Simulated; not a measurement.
# Sr_i (6-fold void) in SrAl2S4 (Cccm), charge +2

Wanted: the geometry of Sr_i (6-fold void) at charge +2 in SrAl2S4 (Cccm), and the states that it brings. We take a cell of 56 host atoms with 1 Sr put in.

Method: plane-wave PAW DFT, PBEsol; relaxation and single points of a defect supercell at fixed charge in a uniform background.

## 1. The starting structure

The cell holds 57 atoms: 9 Sr, 16 Al and 32 S. Its edges and angles: a = 14.695 Å, b = 11.978 Å, c = 11.937 Å, α = 75.8°, β = 52.2°, γ = 52.0°. It derives from SrAl2S4 (space group Cccm). Nearest the centre at fractional (0.356, 0.370, 0.130): Sr57 at 0.00 Å, S49 at 2.93 Å, S33 at 2.94 Å, Sr5 at 2.97 Å, Sr8 at 2.97 Å, S37 at 3.02 Å, S54 at 3.07 Å, S51 at 3.18 Å. The cell carries charge +2.

Known beforehand: the electronic dielectric constant, (5.15, 4.65, 4.64), and the static one, (9.32, 8.46, 7.92), from a response run on this crystal (DFPT, PBEsol) at that run's own cell.

The cell's shortest repeat is 11.8 Å.

## 2. Geometry, PBEsol

Each atom starts 0.05 Å or so off its site in a random direction. Forces are taken at one point at (¼, ¼, ¼). The cell holds 2 electrons fewer than the neutral one, with a uniform background that keeps it neutral on the whole.

qp2.relax/input.yaml

```yaml
crystal:
  lattice:
    - [0.0, 10.36681709, 10.41477452]
    - [5.91708563, 0.0, 10.41477452]
    - [5.91708563, 10.36681709, 0.0]
  atoms:
    - { symbol: Sr, position: [0.375, 0.875, 0.125] }
    - { symbol: Sr, position: [0.375, 0.875, 0.625] }
    - { symbol: Sr, position: [0.875, 0.375, 0.125] }
    - { symbol: Sr, position: [0.875, 0.375, 0.625] }
    - { symbol: Sr, position: [0.125, 0.625, 0.375] }
    - { symbol: Sr, position: [0.125, 0.625, 0.875] }
    - { symbol: Sr, position: [0.625, 0.125, 0.375] }
    - { symbol: Sr, position: [0.625, 0.125, 0.875] }
    - { symbol: Al, position: [0.11860939, 0.88139061, 0.11981368] }
    - { symbol: Al, position: [0.11860939, 0.88139061, 0.61981368] }
    - { symbol: Al, position: [0.61860939, 0.38139061, 0.11981368] }
    - { symbol: Al, position: [0.61860939, 0.38139061, 0.61981368] }
    - { symbol: Al, position: [0.38139061, 0.61860939, 0.38018632] }
    - { symbol: Al, position: [0.38139061, 0.61860939, 0.88018632] }
    - { symbol: Al, position: [0.88139061, 0.11860939, 0.38018632] }
    - { symbol: Al, position: [0.88139061, 0.11860939, 0.88018632] }
    - { symbol: Al, position: [0.36981368, 0.13018632, 0.36860939] }
    - { symbol: Al, position: [0.36981368, 0.13018632, 0.86860939] }
    - { symbol: Al, position: [0.86981368, 0.63018632, 0.36860939] }
    - { symbol: Al, position: [0.86981368, 0.63018632, 0.86860939] }
    - { symbol: Al, position: [0.13018632, 0.36981368, 0.13139061] }
    - { symbol: Al, position: [0.13018632, 0.36981368, 0.63139061] }
    - { symbol: Al, position: [0.63018632, 0.86981368, 0.13139061] }
    - { symbol: Al, position: [0.63018632, 0.86981368, 0.63139061] }
    - { symbol: S, position: [0.32363615, 0.67636385, 0.09106717] }
    - { symbol: S, position: [0.32363615, 0.67636385, 0.59106717] }
    - { symbol: S, position: [0.82363615, 0.17636385, 0.09106717] }
    - { symbol: S, position: [0.82363615, 0.17636385, 0.59106717] }
    - { symbol: S, position: [0.17636385, 0.82363615, 0.40893283] }
    - { symbol: S, position: [0.17636385, 0.82363615, 0.90893283] }
    - { symbol: S, position: [0.67636385, 0.32363615, 0.40893283] }
    - { symbol: S, position: [0.67636385, 0.32363615, 0.90893283] }
    - { symbol: S, position: [0.34106717, 0.15893283, 0.07363615] }
    - { symbol: S, position: [0.34106717, 0.15893283, 0.57363615] }
    - { symbol: S, position: [0.84106717, 0.65893283, 0.07363615] }
    - { symbol: S, position: [0.84106717, 0.65893283, 0.57363615] }
    - { symbol: S, position: [0.15893283, 0.34106717, 0.42636385] }
    - { symbol: S, position: [0.15893283, 0.34106717, 0.92636385] }
    - { symbol: S, position: [0.65893283, 0.84106717, 0.42636385] }
    - { symbol: S, position: [0.65893283, 0.84106717, 0.92636385] }
    - { symbol: S, position: [0.41743096, 0.91743096, 0.33256904] }
    - { symbol: S, position: [0.41743096, 0.91743096, 0.83256904] }
    - { symbol: S, position: [0.91743096, 0.41743096, 0.33256904] }
    - { symbol: S, position: [0.91743096, 0.41743096, 0.83256904] }
    - { symbol: S, position: [0.08256904, 0.08256904, 0.16743096] }
    - { symbol: S, position: [0.08256904, 0.08256904, 0.66743096] }
    - { symbol: S, position: [0.58256904, 0.58256904, 0.16743096] }
    - { symbol: S, position: [0.58256904, 0.58256904, 0.66743096] }
    - { symbol: S, position: [0.08256904, 0.58256904, 0.16743096] }
    - { symbol: S, position: [0.08256904, 0.58256904, 0.66743096] }
    - { symbol: S, position: [0.58256904, 0.08256904, 0.16743096] }
    - { symbol: S, position: [0.58256904, 0.08256904, 0.66743096] }
    - { symbol: S, position: [0.41743096, 0.41743096, 0.33256904] }
    - { symbol: S, position: [0.41743096, 0.41743096, 0.83256904] }
    - { symbol: S, position: [0.91743096, 0.91743096, 0.33256904] }
    - { symbol: S, position: [0.91743096, 0.91743096, 0.83256904] }
    - { symbol: Sr, position: [0.356364, 0.370336, 0.129664] }
  host:
    repeats: [1, 1, 1]
    atoms:
      - { symbol: Sr, position: [0.375, 0.875, 0.125] }
      - { symbol: Sr, position: [0.375, 0.875, 0.625] }
      # ... 54 more atoms of the perfect host
total_charge: 2
basis:
  ecutwfc: 420
  xc_grid: 2
hamiltonian:
  xc: pbesol
kpoints:
  mp_grid: { grid: [1, 1, 1], shift: [0.25, 0.25, 0.25] }
scf:
  occupations: { method: fixed }
  max_iter: 100
output:
  forces: true
  charged_corrections:
    epsilon: [5.15, 4.65, 4.64]
    static_epsilon: [9.32, 8.46, 7.92]
    defect_position: [0.356364, 0.370336, 0.129664]
relax:
  f_tol: 0.02
  max_steps: 80
  random_displacement: { amplitude: 0.05, seed: 2712 }
checkpoint:
  write: "../qp2.relax.run"
  compress: false
  write_wavefunctions: true
  write_every: 100000
```

Launch:

```
dft run input.yaml --threads 4 --pin off --max-ram 7536MiB --backend cpu --events-out ev --progress --plain --runs-dir out
```

Numbers of over 12 decimals in the logs are rounded to 6 here.

What it wrote:

```text
[... repeated set-up lines and file paths are left out, and long positions are rounded to six places ...]
Engine: dft, x86_64-unknown-linux-gnu
Pseudopotentials: kind: paw
Pseudopotential: Sr, paw, valence charge 10, recommended cutoff 420 eV (normal), Sr.paw
Pseudopotential: Al, paw, valence charge 3, recommended cutoff 420 eV (normal), Al.paw
Pseudopotential: S, paw, valence charge 6, recommended cutoff 420 eV (normal), S.paw
Functional definition: PBEsol
  exchange = pbesol_x
  correlation = pbesol_c
Crystal: 57 atoms, lattice volume = 1277.713 Å³
Basis set: ecut = 420 eV, 24919 PW (Γ), exchange–correlation on 200×162×160 points (8 copies of the dense FFT grid, shifted against one another)
Bands: 221, of which v1, the nominal top of the filled ones, is band 164 counted from 1 (163 counted from 0)
Symmetry: 1 space group operations
k-points: 1
Non-local potential: Sr, projectors of the file, l = 0: 3, l = 1: 2, l = 2: 2
Non-local potential: Al, projectors of the file, l = 0: 2, l = 1: 2, l = 2: 1
Non-local potential: S, projectors of the file, l = 0: 2, l = 1: 2, l = 2: 2
PAW form: soft (Blöchl's): semilocal exchange-correlation on the pseudo side does not see the compensation charge
PAW frozen core: Sr, regenerated for the run's functional, and the local potential with it (the file was generated under x = pbe(κ = 0.804, μ = 0.219515), c = pbe(β = 0.066725))
PAW frozen core: Al, regenerated for the run's functional, and the local potential with it (the file was generated under x = pbe(κ = 0.804, μ = 0.219515), c = pbe(β = 0.066725))
PAW frozen core: S, regenerated for the run's functional, and the local potential with it (the file was generated under x = pbe(κ = 0.804, μ = 0.219515), c = pbe(β = 0.066725))
PAW one-centre angular grid: Sr, 110 points (default); XC on 64 Gauss nodes
PAW one-centre angular grid: Al, 110 points (default); XC on 64 Gauss nodes
PAW one-centre angular grid: S, 110 points (default); XC on 64 Gauss nodes
Initial density: superposition of atomic densities (neutral atoms scaled as one to the charged cell's electrons: chi_scale 0, normalization atom), corrected by the library's trained network
Initial wavefunctions: pseudopotential atomic-orbital guess
Functional: x = pbesol(κ = 0.804, μ = 0.123457), c = pbesol(β = 0.046)
SCF iter   1: F=—  HF=-68235.329496 eV  |F-HF|=—  |Δ(HF+E_count)|=         —  Δρ=3.98e-3  dr2=4.27e-1  ethr=1.77e-3  ⟨swp⟩=8.0  Hψ=951  notcnv=0  defer=54
preconditioner: auto → Resta (q_TF=auto, 2.175 Å⁻¹)  ε∞=3.4  [insulator: Δε(μ)=2.709 eV  Ē_g=11.729 eV  n_scr=192 (ndim 8)  ℏωp=18.3 eV  f_vac=0.032  ε∞_Penn≈3.4]
SCF iter   2: F=—  HF=-68235.195718 eV  |F-HF|=—  |Δ(HF+E_count)|=   1.34e-1  Δρ=1.71e-3  dr2=8.76e-2  ethr=1.30e-4  ⟨swp⟩=3.0  Hψ=377  notcnv=0  defer=55
SCF iter   3: F=—  HF=-68235.168963 eV  |F-HF|=—  |Δ(HF+E_count)|=   2.68e-2  Δρ=4.84e-4  dr2=3.86e-3  ethr=2.67e-5  ⟨swp⟩=4.0  Hψ=339  notcnv=0  defer=55
SCF iter   4: F=—  HF=-68235.170082 eV  |F-HF|=—  |Δ(HF+E_count)|=   1.12e-3  Δρ=1.31e-4  dr2=4.30e-4  ethr=1.18e-6  ⟨swp⟩=3.0  Hψ=387  notcnv=0  defer=55
SCF iter   5: F=—  HF=-68235.170201 eV  |F-HF|=—  |Δ(HF+E_count)|=   1.18e-4  Δρ=4.07e-5  dr2=6.03e-5  ethr=1.31e-7  ⟨swp⟩=2.0  Hψ=267  notcnv=0  defer=55
SCF iter   6: F=—  HF=-68235.170249 eV  |F-HF|=—  |Δ(HF+E_count)|=   4.87e-5  Δρ=1.81e-5  dr2=1.23e-5  ethr=3.05e-9  ⟨swp⟩=5.0  Hψ=776  notcnv=0
SCF iter   7: F=-68235.170274 eV  HF=-68235.170272 eV  |F-HF|=2.11e-6  |Δ(HF+E_count)|=   2.25e-5  Δρ=7.78e-6  dr2=2.09e-6  ethr=3.05e-9  ⟨swp⟩=4.0  Hψ=692  notcnv=0
SCF 1 converged in 7 iterations: F = -68235.170274 eV  dr2 = 2.09e-6
  greatest PAW one-centre occupation: 0.986 electrons in one spin orbital (limit 2), on the Sr atom at site 5 (counted from 0), in its partial waves of l = 0
relax step   1: F+E_penalty+E_count = -68235.17027378 eV  Δ(F+E_penalty+E_count) = +0.000e0 eV  max|allowed force component| = 2.511e0 eV/Å  Δτ_max = 0.0000 Å  (7 SCF iters, dr2 threshold 1.00e-5 eV, accepted)
[... the SCF cycles and remarks between the steps are left out from here to the last step ...]
relax step   2: F+E_penalty+E_count = -68236.61755526 eV  Δ(F+E_penalty+E_count) = -1.447e0 eV  max|allowed force component| = 1.296e0 eV/Å  Δτ_max = 0.1981 Å  (6 SCF iters, dr2 threshold 1.00e-4 eV, accepted)
relax step   3: F+E_penalty+E_count = -68237.28292644 eV  Δ(F+E_penalty+E_count) = -6.654e-1 eV  max|allowed force component| = 4.648e-1 eV/Å  Δτ_max = 0.1988 Å  (6 SCF iters, dr2 threshold 1.00e-4 eV, accepted)
relax step   4: F+E_penalty+E_count = -68237.44178816 eV  Δ(F+E_penalty+E_count) = -1.589e-1 eV  max|allowed force component| = 8.354e-2 eV/Å  Δτ_max = 0.1574 Å  (5 SCF iters, dr2 threshold 2.78e-5 eV, accepted)
relax step   5: F+E_penalty+E_count = -68237.45615771 eV  Δ(F+E_penalty+E_count) = -1.437e-2 eV  max|allowed force component| = 3.542e-2 eV/Å  Δτ_max = 0.0377 Å  (6 SCF iters, dr2 threshold 4.36e-7 eV, accepted)
relax step   6: F+E_penalty+E_count = -68237.45747388 eV  Δ(F+E_penalty+E_count) = -1.316e-3 eV  max|allowed force component| = 2.652e-2 eV/Å  Δτ_max = 0.0152 Å  (6 SCF iters, accepted)
SCF iter   1: F=—  HF=-68237.456933 eV  |F-HF|=—  |Δ(HF+E_count)|=         —  Δρ=2.06e-4  dr2=6.35e-4  ethr=1.82e-6  ⟨swp⟩=5.0  Hψ=415  notcnv=0  defer=55
SCF iter   2: F=—  HF=-68237.456832 eV  |F-HF|=—  |Δ(HF+E_count)|=   1.01e-4  Δρ=1.10e-4  dr2=1.56e-4  ethr=1.94e-7  ⟨swp⟩=2.0  Hψ=373  notcnv=0  defer=55
SCF iter   3: F=—  HF=-68237.456814 eV  |F-HF|=—  |Δ(HF+E_count)|=   1.84e-5  Δρ=1.58e-5  dr2=3.10e-6  ethr=4.75e-8  ⟨swp⟩=2.0  Hψ=308  notcnv=0  defer=51
SCF iter   4: F=—  HF=-68237.457888 eV  |F-HF|=—  |Δ(HF+E_count)|=   1.07e-3  Δρ=3.71e-6  dr2=2.73e-7  ethr=9.46e-10  ⟨swp⟩=2.0  Hψ=328  notcnv=0  defer=51
SCF iter   5: F=-68237.457888 eV  HF=-68237.457888 eV  |F-HF|=2.63e-8  |Δ(HF+E_count)|=   9.89e-8  Δρ=1.21e-6  dr2=3.24e-8  ethr=3.05e-11  ⟨swp⟩=4.0  Hψ=689  notcnv=0
SCF 7 converged in 5 iterations: F = -68237.457888 eV  dr2 = 3.24e-8
relax step   7: F+E_penalty+E_count = -68237.45788825 eV  Δ(F+E_penalty+E_count) = -4.144e-4 eV  max|allowed force component| = 1.168e-2 eV/Å  Δτ_max = 0.0064 Å  (5 SCF iters, accepted)
NSCF: frozen V_eff on 1 k-points
the band table was solved once a step of the walk had ended and its energy, with any forces and stress, was formed, with the checks that follow a solve (1235 applications of the Hamiltonian). They found nothing against the state; [...]
SCF converged after 5 iterations
Free energy (F): -68237.457888 eV
Harris-Foulkes:  -68237.457888 eV  (|F-HF|=2.63e-8)
Internal energy: -68237.457888 eV  (E = F + TS)
E sigma→0 (E₀):  -68237.457888 eV
Fermi energy:    4.643355 eV
--- Per-component energies (eV) ---
  E_band       = -1005.567248
  E_kinetic    = 6008.890752
  E_local      = -10767.249116  (includes V_loc(G=0)·N_el)
  E_nonlocal   = 2901.918051
  E_hartree    = 3084.753636
  E_xc         = -5258.429896
  E_vxc        = -4725.708627  (∫ρ·V_xc dr)
  E_paw        = -49770.858194  (= ΣΔE_a)
  E_vpaw       = -592.926258  (= ΣTr[D̂ρ^β])
  E_aug_tail   = 0.000001  (compensation charges beyond the density's cutoff)
  E_ewald      = -14439.980850
  E_core_change = 3.497729  (= ΣΔE_core)
  E_smearing   = -0.000000  (= −TS)
  E_closure    = 0.000000  (closes the sum)
  E_deformation_potential = 25.419147  (in the stress; not in F)
  Σ components = -68237.457888   (vs F -68237.457888, Δ=0.00e0)
--- Forces (eV/Å), atoms counted from 1 ---
  atom   1  Sr    -0.00109808    -0.00070687    -0.00124426
  atom   2  Sr    -0.00107979    -0.00175744     0.00054339
  [... 2 atoms left out ...]
  atom   5  Sr     0.00385950    -0.00010341     0.00044712
  [... 2 atoms left out ...]
  atom   8  Sr    -0.00403740     0.00083709     0.00088297
  [... 12 atoms left out ...]
  atom  21  Al    -0.00069071    -0.00023660    -0.00079567
  [... 11 atoms left out ...]
  atom  33  S     -0.00018329     0.00173955     0.00033889
  [... 3 atoms left out ...]
  atom  37  S     -0.00037090    -0.00066812     0.00273270
  [... 11 atoms left out ...]
  atom  49  S      0.00720419     0.00233684    -0.00034974
  [... 1 atom left out ...]
  atom  51  S     -0.00054828    -0.00035855     0.00265670
  [... 1 atom left out ...]
  atom  53  S     -0.00026394     0.00162782    -0.00311533
  atom  54  S     -0.00774415     0.00150559     0.00055572
  [... 2 atoms left out ...]
  atom  57  Sr     0.00130368    -0.00033595     0.00026701
  max |Σ_I F_I| component: 2.58e-5 eV/Å
--- Charged-cell corrections in eV (Makov–Payne, q = +2.000 e, ε = [9.320, 8.460, 7.920]) ---
  F (periodic)     = -68237.457888  (uncorrected; the corrections below are reported, never added to it)
  E_corr1          = +0.892876  (monopole, q²α_M/2ε̄L, of the cell on which ε is isotropic)
  F Makov-Payne    = -68236.565012  (F + E_corr1; no measured alignment; for a localised charge, not one spread in a band: unchecked)
  no potential alignment in this run, which stands beside a crystal: run the host's input off dft write-host-input, and read the two finished runs by dft place-levels (neither reads a slab, a wire or a sheet, whose cell leaves a vacuum)
--- Band table (eV) ---
  k-point 0: bands = ["-28.9554", "-28.9109", "-28.9024", "-28.6809", [... 213 left out ...] "10.9101", "10.9594", "11.0251", "11.0580"]
--- Relaxed structure (7 steps of the walk, 7 accepted, 0 SCFs on fresh bases) ---
  F+E_penalty+E_count = -68237.45788825 eV   max|allowed force component| = 1.168e-2 eV/Å
  atoms:
    - { symbol: Sr, position: [0.373334, 0.875982, 0.123387] }
    - { symbol: Sr, position: [0.376513, 0.872581, 0.623247] }
    [... 2 atoms left out ...]
    - { symbol: Sr, position: [0.076678, 0.672685, 0.423125] }
    [... 2 atoms left out ...]
    - { symbol: Sr, position: [0.673403, 0.075940, 0.826311] }
    [... 12 atoms left out ...]
    - { symbol: Al, position: [0.127665, 0.367442, 0.132006] }
    [... 11 atoms left out ...]
    - { symbol: S, position: [0.348086, 0.162215, 0.066547] }
    [... 3 atoms left out ...]
    - { symbol: S, position: [0.162782, 0.347216, 0.422104] }
    [... 11 atoms left out ...]
    - { symbol: S, position: [0.086658, 0.576874, 0.172364] }
    [... 1 atom left out ...]
    - { symbol: S, position: [0.578145, 0.085352, 0.162563] }
    [... 1 atom left out ...]
    - { symbol: S, position: [0.412468, 0.422684, 0.328044] }
    - { symbol: S, position: [0.422855, 0.412219, 0.836265] }
    [... 2 atoms left out ...]
    - { symbol: Sr, position: [0.374916, 0.374109, 0.124915] }
```

Wall time 47 s (4 threads of Intel Xeon 6975P-C (Granite Rapids), shared host); peak memory 1.9 GiB.

The steps of the relaxation:

```
step  energy less that of the first step (eV)  largest force component (eV/Å)
   1                                   0.0000                          2.5112
   2                                  -1.4473                          1.2963
   3                                  -2.1127                          0.4648
   4                                  -2.2715                          0.0835
   5                                  -2.2859                          0.0354
   6                                  -2.2872                          0.0265
   7                                  -2.2876                          0.0117
```

The atoms that moved most (Å, from the sites as typed, ahead of the random displacement, the mean shift of all atoms taken out):

```
atom      dx      dy      dz  length
 Sr8  -0.573  -0.002  -0.003   0.573
 Sr5   0.572  -0.002  -0.003   0.572
Sr57   0.000   0.144   0.236   0.277
 S25   0.010   0.001  -0.118   0.118
 S32  -0.009  -0.005  -0.116   0.116
 S33  -0.017   0.000   0.111   0.112
 S37   0.017  -0.004   0.108   0.109
 S53   0.010  -0.098   0.007   0.099
```

The largest force component ends at 0.0117 eV/Å, within the tolerance of 0.02 eV/Å. The energy fell by 2.29 eV, counted from the randomly displaced start.

Neighbours of Sr57 at the end:

```
atom  distance (Å)
 S49         3.036
 S54         3.038
 S51         3.039
 S53         3.041
 S33         3.085
 S25         3.086
 S32         3.087
 S37         3.087
```

(Continued in part 2 of 2.)

[Logs are printed without paths, hosts, clocks, repeated set-up lines and the standing remarks that a program may print on its own settings, such as how far it seeks lower states.]

[Hosts, paths, dates, database ids (printed as entryN), source tags and the programs' standing remarks are cut or masked in the printed files.]

[A defect's name tells the site on which it was built; relaxed atoms can leave that site.]

[For some hosts the program warned that the k-mesh of the response run may be too coarse for force constants and the static dielectric constant; such warnings are not shown here.]
